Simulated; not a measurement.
```
Bands by layer and vacuum level of monolayer T-CdBr2
1.0
     3.95000    0.00000    0.00000
    -1.97500    3.42080    0.00000
     0.00000    0.00000   18.11167
Br Cd
2 1
Direct
  0.33333 0.66667 0.58590
  0.00000 0.00000 0.41410
  0.66667 0.33333 0.50000
# method: DFT, PBEsol, plane-wave PAW, scalar-relativistic; PAW set soft_1
# program: unnamed code
# settings of one run: cutoff 420 eV, 12×12×1 k-mesh, Fermi-Dirac occupations, smearing width 0.02 eV, photon energies (21.2, 60, 150, 1486.7, 8047.8) eV, gaussian fwhm 0.3 eV, lorentzian fwhm at zero 0.1 eV, lorentzian slope 0.08 eV per eV, sample temperature 300 K, light linear, emission gaussian fwhm 0.2 eV, DOS method Gaussian, spectral half width 0.1 eV, supercell matrix ([1, 0, 0], [0, 1, 0], [0, 0, 1]), primitive lattice ([3.95, 0.0, 0.0], [-1.975, 3.4208, 0.0], [0.0, 0.0, 18.111667]) Å, paw, PAW set soft 1
# cost: 2 runs, 5.5 s in all on 4 threads of Intel Xeon Platinum 8488C (Sapphire Rapids), shared host (the runs of this entry)
# notes: Spin–orbit coupling is left out, which matters for the heavy atoms here. The affinity uses the Kohn–Sham gap, which is too small, so the true affinity is lower and the true ionisation potential usually higher.
# ionisation potential: 7.16 eV
# electron affinity (Kohn–Sham): 3.81 eV
```

[Logs are printed without paths, hosts, clocks, repeated set-up lines and the standing remarks that a program may print on its own settings, such as how far it seeks lower states.]

[Hosts, paths, dates, database ids (printed as entryN), source tags and the programs' standing remarks are cut or masked in the printed files.]

[Maps of the electrostatic potential energy from the program leave out the sawtooth potential of an applied field or a dipole correction, so their vacuum need not be flat; work functions include it.]
